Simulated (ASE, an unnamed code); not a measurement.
**ZnTeH4N2 (P2_1) (96 atoms) in motion**

Aim: follow ZnTeH4N2 (P2_1) (96 atoms) for a short time with forces from DFT, then look at structure and electrons in the last frame.

Main program and level: unnamed code; Kohn-Sham DFT, LDA, PAW (set soft_2), plane waves.

## 1. The structure

The cell holds 96 atoms: 12 Zn, 12 Te, 48 H and 24 N. Its edges and angles: a = 12.667 Å, b = 13.811 Å, c = 7.303 Å, α = 90.0°, β = 98.9°, γ = 90.0°. It derives from ZnTeH4N2 (P2_1), repeated 3×2×1. ZnTeH4N2, space group P2_1, structure from the Crystallography Open Database, 3 x 2 x 1 conventional cells; positions as listed; bonds to H set to neutron lengths (C-H 1.089, N-H 1.015, O-H 0.983, B-H 1.19 Å) where the listed ones are shorter.

Limits known from the start: Spin–orbit coupling is left out, which matters for the levels of the heavy elements.

## 2. Single point at the start

A single point comes first, to see the forces before anything moves.

Input file input.yaml:

```yaml
crystal:
  lattice:
    - [12.6666, 0.0, 0.0]
    - [0.0, 13.8114, 0.0]
    - [-1.13339, 0.0, 7.21462]
  atoms:
    - { symbol: Zn, position: [0.2556, 0.47775, 0.5505] }
    - { symbol: Zn, position: [0.07773, 0.22775, 0.4495] }
    - { symbol: Te, position: [0.26102, 0.1642, 0.62736] }
    - { symbol: Te, position: [0.07232, 0.4142, 0.37264] }
    [... 86 atom lines left out ...]
    - { symbol: H, position: [0.91773, 0.94075, 0.0581] }
    - { symbol: H, position: [0.74893, 0.69075, 0.9419] }
    - { symbol: "N", position: [0.94367, 0.918, 0.8168] }
    - { symbol: "N", position: [0.723, 0.668, 0.1832] }
    - { symbol: "N", position: [0.86867, 0.952, 0.9323] }
    - { symbol: "N", position: [0.798, 0.702, 0.0677] }
kpoints:
  mp_grid: { grid: [1, 1, 1] }
hamiltonian:
  xc: lda
scf:
  occupations: { method: fermi_dirac, width: 0.025 }
output:
  forces: true
```

On the command line:

```sh
$ dft run input.yaml --threads 4 --pin off --max-ram 15872MiB --backend cpu --events-out ev --progress --plain --runs-dir out
```

The job ended after 13 s (4 threads of Arm Neoverse V1, shared host; peak memory 1.4 GiB).

The program notes that positions were snapped to a detected symmetry.

Numbers from this run:

* free energy: -130620.4382 eV
* free energy per atom: -1360.6296 eV/atom
* SCF cycles: 10
* r.m.s. force component: 0.6501 eV/Å
* longest force: 1.752 eV/Å
* Fermi energy: 5.213 eV

The r.m.s. force component of 0.65 eV/Å sets the starting point.

Neighbours are counted within 1.27 Å (H-N), 1.60 Å (N-N), 2.48 Å (N-Zn), 3.04 Å (Te-Zn).

Length of the force by element and coordination:

| element | coordination | atoms | mean length of the force (eV/Å) | spread | least | most |
| --- | --- | --- | --- | --- | --- | --- |
| H | all | 48 | 1.02 | 0.151 | 0.831 | 1.20 |
| N | all | 24 | 1.71 | 0.0461 | 1.66 | 1.75 |
| N | 3 | 12 | 1.66 | 0 | 1.66 | 1.66 |
| N | 4 | 12 | 1.75 | 0 | 1.75 | 1.75 |
| Te | all | 12 | 0.126 | 0 | 0.126 | 0.126 |
| Zn | all | 12 | 0.210 | 0 | 0.210 | 0.210 |

## 3. Dynamics started at 300 K

A Nosé–Hoover thermostat steers the temperature while disturbing the dynamics little. The time step is 0.5 fs, short enough for the stretching of bonds to hydrogen.

input.yaml, as its differences from that of step 2:

```diff
@@ -15 +15,8 @@
   forces: true
+md:
+  timestep: 0.5
+  n_steps: 144
+  ensemble: nvt_nose_hoover
+  temperature: 300
+  initial_velocities: maxwell_boltzmann
+  seed: 8754
```

The job ended after 17 min (4 threads; peak memory 1.5 GiB; 67 min of CPU time).

The program notes that it switched symmetry off.

The trajectory, sampled:

| time (fs) | T (K) | potential (meV/atom) | conserved (meV/atom) |
| --- | --- | --- | --- |
| 0.0 | 300 | 0.0 | 0.00 |
| 5.0 | 339 | -5.0 | 0.03 |
| 9.5 | 338 | -4.9 | 0.01 |
| 14.5 | 256 | 5.6 | 0.03 |
| 19.0 | 297 | 0.3 | 0.01 |
| 24.0 | 284 | 2.0 | 0.00 |
| 29.0 | 262 | 4.8 | 0.01 |
| 33.5 | 269 | 4.0 | 0.03 |
| 38.5 | 236 | 8.2 | 0.06 |
| 43.0 | 236 | 8.3 | 0.05 |
| 48.0 | 234 | 8.7 | 0.07 |
| 53.0 | 230 | 9.4 | 0.05 |
| 57.5 | 218 | 11.0 | 0.04 |
| 62.5 | 264 | 5.3 | 0.01 |
| 67.0 | 255 | 6.7 | 0.01 |
| 72.0 | 240 | 8.8 | 0.01 |

Mean square displacement from the first frame to the last: Zn 0.028 Å², Te 0.020 Å², H 0.14 Å², N 0.073 Å².

Mean square displacement against time lag:

| time lag (fs) | H (Å²) | N (Å²) | Te (Å²) | Zn (Å²) |
| --- | --- | --- | --- | --- |
| 0.5 | 1.7e-4 | 1.2e-5 | 1.9e-6 | 2.6e-6 |
| 1.5 | 0.00149 | 1.1e-4 | 1.7e-5 | 2.4e-5 |
| 3.0 | 0.00554 | 4.3e-4 | 6.6e-5 | 9.3e-5 |
| 4.5 | 0.0111 | 9.3e-4 | 1.4e-4 | 2.1e-4 |
| 6.0 | 0.0170 | 0.00159 | 2.5e-4 | 3.6e-4 |
| 7.5 | 0.0228 | 0.00236 | 3.8e-4 | 5.5e-4 |
| 9.0 | 0.0285 | 0.00324 | 5.4e-4 | 7.7e-4 |
| 10.5 | 0.0342 | 0.00418 | 7.3e-4 | 0.00103 |
| 12.0 | 0.0398 | 0.00515 | 9.4e-4 | 0.00132 |
| 13.5 | 0.0448 | 0.00614 | 0.00117 | 0.00165 |
| 15.0 | 0.0482 | 0.00712 | 0.00143 | 0.00199 |
| 16.5 | 0.0497 | 0.00809 | 0.00169 | 0.00236 |
| 18.0 | 0.0494 | 0.00904 | 0.00198 | 0.00276 |
| 19.5 | 0.0483 | 0.0100 | 0.00229 | 0.00318 |
| 21.0 | 0.0475 | 0.0110 | 0.00262 | 0.00362 |
| 22.5 | 0.0476 | 0.0120 | 0.00297 | 0.00410 |
| 24.0 | 0.0485 | 0.0131 | 0.00334 | 0.00460 |
| 25.5 | 0.0498 | 0.0143 | 0.00373 | 0.00511 |
| 27.0 | 0.0509 | 0.0155 | 0.00415 | 0.00566 |
| 28.5 | 0.0520 | 0.0168 | 0.00458 | 0.00622 |
| 30.0 | 0.0537 | 0.0182 | 0.00504 | 0.00681 |
| 31.5 | 0.0564 | 0.0197 | 0.00552 | 0.00742 |
| 33.0 | 0.0602 | 0.0214 | 0.00602 | 0.00805 |
| 34.5 | 0.0646 | 0.0231 | 0.00654 | 0.00869 |
| 36.0 | 0.0687 | 0.0249 | 0.00706 | 0.00935 |

The drift taken off is the plain mean over atoms, not the centre of mass, so with hydrogen in the cell the heavy atoms' values at short lags are too large.

Over the second half of 72 fs the temperature averages 243 K with swings of 13 K r.m.s. The conserved energy stays within 0.08 meV/atom. From first frame to last H has the largest mean square displacement, 0.14 Å² at the end; the farthest move is 0.64 Å. The mean temperature of 243 K lies well off the 300 K of the input, so the thermostat hasn't yet brought the run to equilibrium. The run spans 0.07 ps, too short for its means to be equilibrium values.

## 4. Local order late in the run

The g(r) is a mean over the second half.

Density 3.55 g/cm³, 13.15 Å³ an atom.

Mean of 14 frames. g(r), total and by pair (bins of 0.2 Å):

| r (Å) | total | H-H | H-N | H-Te | H-Zn | N-N | N-Te |
| --- | --- | --- | --- | --- | --- | --- | --- |
| 0.90 | 0.30 | 0.00 | 1.21 | 0.00 | 0.00 | 0.00 | 0.00 |
| 1.10 | 4.53 | 0.00 | 18.12 | 0.00 | 0.00 | 0.00 | 0.00 |
| 1.30 | 0.18 | 0.00 | 0.00 | 0.00 | 0.00 | 2.85 | 0.00 |
| 1.50 | 0.52 | 0.27 | 0.00 | 0.00 | 0.00 | 7.26 | 0.00 |
| 1.70 | 0.86 | 3.44 | 0.00 | 0.00 | 0.00 | 0.00 | 0.00 |
| 1.90 | 0.56 | 0.04 | 1.77 | 0.00 | 0.00 | 0.00 | 0.00 |
| 2.10 | 1.15 | 0.32 | 3.41 | 0.00 | 0.00 | 0.00 | 0.00 |
| 2.30 | 0.41 | 0.94 | 0.58 | 0.00 | 0.21 | 0.00 | 0.00 |
| 2.50 | 1.05 | 1.84 | 0.24 | 0.33 | 2.26 | 0.00 | 0.00 |
| 2.70 | 1.15 | 1.47 | 0.18 | 1.73 | 1.44 | 0.00 | 0.00 |
| 2.90 | 0.90 | 1.80 | 0.16 | 1.50 | 0.59 | 0.00 | 0.00 |
| 3.10 | 0.56 | 1.27 | 0.55 | 0.46 | 0.07 | 0.19 | 0.00 |
| 3.30 | 0.66 | 1.09 | 0.89 | 0.49 | 0.26 | 1.06 | 0.00 |
| 3.50 | 0.98 | 0.91 | 1.48 | 0.93 | 1.18 | 0.88 | 1.00 |
| 3.70 | 1.19 | 0.66 | 1.27 | 1.56 | 1.31 | 0.64 | 4.99 |
| 3.90 | 1.24 | 0.77 | 1.50 | 1.44 | 1.06 | 1.32 | 3.73 |
| 4.10 | 1.45 | 1.23 | 1.42 | 1.56 | 0.78 | 2.20 | 1.64 |
| 4.30 | 1.35 | 1.02 | 1.36 | 1.39 | 0.91 | 1.77 | 1.28 |
| 4.50 | 1.02 | 0.79 | 0.86 | 1.33 | 0.71 | 1.41 | 0.53 |
| 4.70 | 0.75 | 0.63 | 0.57 | 1.01 | 0.80 | 1.25 | 0.58 |
| 4.90 | 0.73 | 0.60 | 0.39 | 0.96 | 1.33 | 0.58 | 0.82 |
| 5.10 | 0.94 | 0.85 | 0.50 | 1.40 | 1.90 | 0.72 | 0.84 |
| 5.30 | 1.06 | 0.90 | 0.83 | 1.14 | 2.11 | 0.55 | 0.86 |
| 5.50 | 1.02 | 0.88 | 0.93 | 1.05 | 1.31 | 0.52 | 1.60 |
| 5.70 | 0.94 | 0.95 | 0.88 | 1.08 | 0.97 | 0.31 | 1.52 |
| 5.90 | 0.86 | 0.95 | 0.88 | 0.47 | 1.39 | 0.64 | 0.64 |
| 6.10 | 0.84 | 0.77 | 0.76 | 0.70 | 1.47 | 0.63 | 0.08 |
| 6.30 | 0.90 | 0.78 | 0.80 | 0.95 | 1.19 | 0.93 | 0.54 |

## 5. Single point at the last frame

The last frame is solved again with fuller output, to read the electronic structure of a thermally displaced geometry.

Input file input.yaml:

```yaml
crystal:
  lattice:
    - [12.6666, 0.0, 0.0]
    - [0.0, 13.8114, 0.0]
    - [-1.13339, 0.0, 7.21462]
  atoms:
    - { symbol: Zn, position: [0.24463, 0.4809, 0.55003] }
    - { symbol: Zn, position: [0.06546, 0.21127, 0.42208] }
    - { symbol: Te, position: [0.25788, 0.16805, 0.62922] }
    - { symbol: Te, position: [0.06737, 0.41345, 0.35808] }
    [... 86 atom lines left out ...]
    - { symbol: H, position: [0.93603, 0.945, 0.07468] }
    - { symbol: H, position: [0.75391, 0.6877, 0.935] }
    - { symbol: "N", position: [0.96925, 0.90699, 0.8173] }
    - { symbol: "N", position: [0.72256, 0.66037, 0.20322] }
    - { symbol: "N", position: [0.89762, 0.94917, 0.93841] }
    - { symbol: "N", position: [0.79385, 0.6942, 0.06871] }
kpoints:
  mp_grid: { grid: [1, 1, 2] }
hamiltonian:
  xc: lda
scf:
  occupations: { method: fermi_dirac, width: 0.025 }
output:
  forces: true
  stress: true
  populations: intrinsic
  dos:
    method: { smearing: { sigma: 0.1 } }
    de: 0.1
    projected: { site_lists: { H: [H], "N": ["N"], Te: [Te], Zn: [Zn] } }
  eigenvalues: true
  write_density: true
  write_potential: true
  volumetric_format: npy
```

Wall time 51 s (4 threads); peak memory 3.9 GiB; 3.3 min of CPU time.

Read from the output:

```
free energy                                      : -130620.0225 eV
free energy per atom                             : -1360.6252 eV/atom
SCF cycles                                       : 10
pressure                                         : -2.751 GPa
r.m.s. force component                           : 0.7331 eV/Å
longest force                                    : 3.712 eV/Å
Fermi energy                                     : 5.207 eV
gap (highest filled to lowest empty level) : 1.98 eV
```

Length of the force by element:

| element | coordination | atoms | mean length of the force (eV/Å) | spread | least | most |
| --- | --- | --- | --- | --- | --- | --- |
| H | all | 48 | 0.794 | 0.466 | 0.183 | 2.69 |
| N | all | 24 | 1.98 | 0.615 | 0.732 | 3.71 |
| Te | all | 12 | 0.623 | 0.292 | 0.194 | 1.26 |
| Zn | all | 12 | 0.576 | 0.312 | 0.208 | 1.39 |

Intrinsic-atomic-orbital charges by element:

| element | coordination | atoms | mean charge (e) | spread | least | most |
| --- | --- | --- | --- | --- | --- | --- |
| H | all | 48 | 0.283 | 0.0124 | 0.257 | 0.314 |
| N | all | 24 | -0.588 | 0.03 | -0.631 | -0.542 |
| Te | all | 12 | -1.13 | 0.0226 | -1.17 | -1.10 |
| Zn | all | 12 | 1.17 | 0.0116 | 1.15 | 1.19 |

Density of states as counts of states in windows of 1 eV (from the Fermi level), total and the larger projections:

| from (eV) | to (eV) | total | Zn d | N p | Te p | H s | Zn s | N s |
| --- | --- | --- | --- | --- | --- | --- | --- | --- |
| -18 | -17 | 0.0 | 0.0 | 0.0 | 0.0 | 0.0 | 0.0 | 0.0 |
| -17 | -16 | 16.3 | 0.1 | 2.8 | 0.0 | 4.8 | 0.1 | 8.4 |
| -16 | -15 | 7.7 | 0.0 | 1.3 | 0.0 | 2.2 | 0.0 | 4.0 |
| -15 | -13 | 0.0 | 0.0 | 0.0 | 0.0 | 0.0 | 0.0 | 0.0 |
| -13 | -12 | 2.3 | 0.0 | 0.1 | 0.0 | 0.1 | 0.4 | 0.0 |
| -12 | -11 | 21.7 | 0.8 | 0.6 | 0.1 | 0.6 | 1.5 | 0.1 |
| -11 | -10 | 4.2 | 0.1 | 3.0 | 0.0 | 1.0 | 0.0 | 0.0 |
| -10 | -9 | 50.3 | 2.8 | 34.7 | 0.4 | 10.6 | 0.3 | 0.3 |
| -9 | -8 | 17.5 | 1.8 | 12.4 | 0.1 | 2.8 | 0.1 | 0.1 |
| -8 | -7 | 119.9 | 109.3 | 5.2 | 1.8 | 2.2 | 0.4 | 0.1 |
| -7 | -6 | 1.5 | 0.1 | 0.4 | 0.4 | 0.1 | 0.5 | 0.0 |
| -6 | -5 | 22.0 | 1.8 | 8.2 | 4.6 | 1.4 | 4.6 | 0.2 |
| -5 | -4 | 12.1 | 0.4 | 6.6 | 2.9 | 0.8 | 0.4 | 0.8 |
| -4 | -3 | 38.4 | 1.3 | 18.6 | 12.8 | 1.4 | 1.0 | 2.0 |
| -3 | -2 | 28.4 | 0.8 | 2.7 | 22.7 | 0.4 | 0.4 | 0.4 |
| -2 | -1 | 16.3 | 0.5 | 1.1 | 13.8 | 0.2 | 0.1 | 0.1 |
| -1 | 0 | 1.3 | 0.0 | 0.0 | 1.2 | 0.0 | 0.0 | 0.0 |
| 0 | 1 | 0.5 | 0.0 | 0.0 | 0.0 | 0.1 | 0.2 | 0.1 |
| 1 | 2 | 14.8 | 0.0 | 0.9 | 2.1 | 1.8 | 4.4 | 1.0 |
| 2 | 3 | 25.7 | 0.0 | 2.5 | 2.3 | 4.9 | 3.4 | 2.8 |
| 3 | 4 | 30.8 | 0.0 | 4.2 | 1.3 | 5.2 | 1.5 | 2.5 |
| 4 | 5 | 32.2 | 0.0 | 5.6 | 0.8 | 5.0 | 0.8 | 1.7 |

Between -26 and -18 eV lie 24 more states.

The stored curve holds about 384 of the 504 electrons; the rest, give or take the few that broadening carries across the Fermi level, lie in deeper levels below its range.

The levels nearest the highest filled one (over half full), pooled over k-points and spins:

| level less the highest filled one (eV) | occupation |
| --- | --- |
| -0.627 | 2 |
| -0.607 | 2 |
| -0.537 | 2 |
| -0.534 | 2 |
| -0.0043 | 2 |
| 0 | 2 |
| 1.98 | 0 |
| 2.36 | 0 |
| 2.40 | 0 |
| 2.49 | 0 |
| 2.53 | 0 |
| 2.54 | 0 |

Mean intrinsic-atomic-orbital charges: H +0.28, N -0.59, Te -1.13, Zn +1.17 e. The largest share in the top eV of filled states is Te p (88 % of the projected weight), and in the lowest eV of empty states Zn s (40 % of the projected weight).

## 6. Summary of results

| Quantity | Value |
| --- | --- |
| mean temperature, second half | 242.5 K |
| temperature swing, second half | 13.21 K |
| slope of the conserved energy against time, by least squares | 0.033 meV/atom/ps |
| free energy per atom | -1360.6252 eV/atom |
| density | 3.553 g/cm³ |
| pressure | -2.751 GPa |
| r.m.s. force component | 0.7331 eV/Å |
| gap (highest filled to lowest empty level) | 1.98 eV |
| wall time of the 3 DFT runs | 18 min |

Over the second half of 72 fs the temperature averages 243 K with swings of 13 K r.m.s. The conserved energy stays within 0.08 meV/atom. The mean temperature of 243 K lies well off the 300 K of the input, so the thermostat hasn't yet brought the run to equilibrium. The run spans 0.07 ps, too short for its means to be equilibrium values. Between filled and empty levels lie 1.98 eV on the run's k-points; the mesh holds the band edges only if they fold onto it, so the gap at this level can be narrower or closed.

**Limits.** The stress is far from hydrostatic: its diagonal is -4.6, -0.9, -2.7 GPa, compression counted positive. The dynamics ran on a 1×1×1 mesh and the single point on 1×1×2, so their forces and energies differ by that too. The pressure of -2.8 GPa is that of one thermal frame at a volume set beforehand, without the kinetic term and with the strain of bonds inside molecules.

[Logs are printed without paths, hosts, clocks, repeated set-up lines and the standing remarks that a program may print on its own settings, such as how far it seeks lower states.]

[Hosts, paths, dates, database ids (printed as entryN), source tags and the programs' standing remarks are cut or masked in the printed files.]
